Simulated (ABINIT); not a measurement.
A series of runs on Diamond (Fd-3m, 2 atoms a cell).

The structure is cubic, space group Fd-3m (No. 227). The conventional cell has a = 3.567 Å, b = 3.567 Å, c = 3.567 Å, α = 90.00°, β = 90.00°, γ = 90.00°. C has 4 C at 1.54 Å nearest.

```xyz
2
Lattice="0.0000 1.7834 1.7834 1.7834 0.0000 1.7834 1.7834 1.7834 0.0000" Properties=species:S:1:pos:R:3 pbc="T T T"
C     0.0000    0.0000    0.0000
C     0.8917    0.8917    0.8917
```

The cell and positions come from the Crystallography Open Database and are kept as given unless a step says otherwise.

G0W0 on PBE (8×8×8 mesh, Godby-Needs plasmon pole), bands and screening cutoff raised together. Program: ABINIT 10.8.3.

| run | 1000 / bands | G0W0 gap (eV) |
| --- | --- | --- |
| 291 bands, screening to 598.7 eV | 3.436 | 5.547 |
| 202 bands, screening to 466.9 eV | 4.95 | 5.538 |
| 137 bands, screening to 359.2 eV | 7.299 | 5.520 |
| 90 bands, screening to 269.4 eV | 11.11 | 5.487 |
| 39 bands, screening to 149.7 eV | 25.64 | 5.408 |

**Question.** Fit the values against 1000 / bands by a straight line and predict the withheld run, 61 bands, screening to 203.5 eV (1000 / bands = 16.39). How good is the prediction?

Least squares: the means are x = 10.49 and y = 5.500 eV; Σ(x − x̄)(y − ȳ) = -2.008 and Σ(x − x̄)² = 320.6, so the slope is -0.006263.

G0W0: 5.566 −0.00626 x eV, with an r.m.s. residual of 0.005 eV. It predicts 5.463 eV; the run gave 5.427 eV, a miss of −0.036 eV, 26 % of the range of the series. The form is too simple for this series: the cheapest rung is not yet where the law holds.

The intercept estimates the gap at the basis limit on this mesh.

Limits: not at the basis limit.

Wall times in the study that this comes from, which may hold more runs than are used here (ABINIT, PBE, C, 2 atoms, cutoff 37 Ha), all on 4 MPI ranks of Arm Neoverse V1, shared host:

| run | k-mesh | bands | screening cutoff | frequencies | wall time |
| --- | --- | --- | --- | --- | --- |
| SCF | 10×10×10 | – | – | – | 3.9 s |
| states at fixed density | 8×8×8 | 299 | – | – | 8.6 s |
| screening | 8×8×8 | 39 | 5.5 Ha | plasmon pole | 22 s |
| G0W0 self-energy | 8×8×8 | 39 | 5.5 Ha | plasmon pole | 4.7 s |
| screening | 8×8×8 | 61 | 7.5 Ha | plasmon pole | 36 s |
| G0W0 self-energy | 8×8×8 | 61 | 7.5 Ha | plasmon pole | 6.7 s |
| screening | 8×8×8 | 90 | 9.9 Ha | plasmon pole | 65 s |
| G0W0 self-energy | 8×8×8 | 90 | 9.9 Ha | plasmon pole | 18 s |
| screening | 8×8×8 | 137 | 13.2 Ha | plasmon pole | 4.3 min |
| G0W0 self-energy | 8×8×8 | 137 | 13.2 Ha | plasmon pole | 59 s |
| screening | 8×8×8 | 202 | 17.2 Ha | plasmon pole | 8.2 min |
| G0W0 self-energy | 8×8×8 | 202 | 17.2 Ha | plasmon pole | 3 min |
| screening | 8×8×8 | 291 | 22 Ha | plasmon pole | 15 min |
| G0W0 self-energy | 8×8×8 | 291 | 22 Ha | plasmon pole | 7 min |

Each time is that of one step. Some steps read the files of earlier runs, which need not all be listed here.

[Paths, hosts, dates, memory and timing lines, banners, echoed tables and standing remarks are left out of the program output.]

[Logs are printed without paths, hosts, clocks, repeated set-up lines and the standing remarks that a program may print on its own settings, such as how far it seeks lower states.]

[Runs of the session that timed out or met a known fault of the program may be left out.]

[Hosts, paths, dates, database ids (printed as entryN), source tags and the programs' standing remarks are cut or masked in the printed files.]

[G0W0 gaps are taken among the corrected bands and points alone; a level outside them can change the order at an edge.]

[Where the unnamed code stands beside ABINIT at settings called matched, ABINIT's density can come from a denser mesh and the files from another edition; pairs whose starting gaps differed by over 0.03 eV were left out, so agreement reads better than it is.]
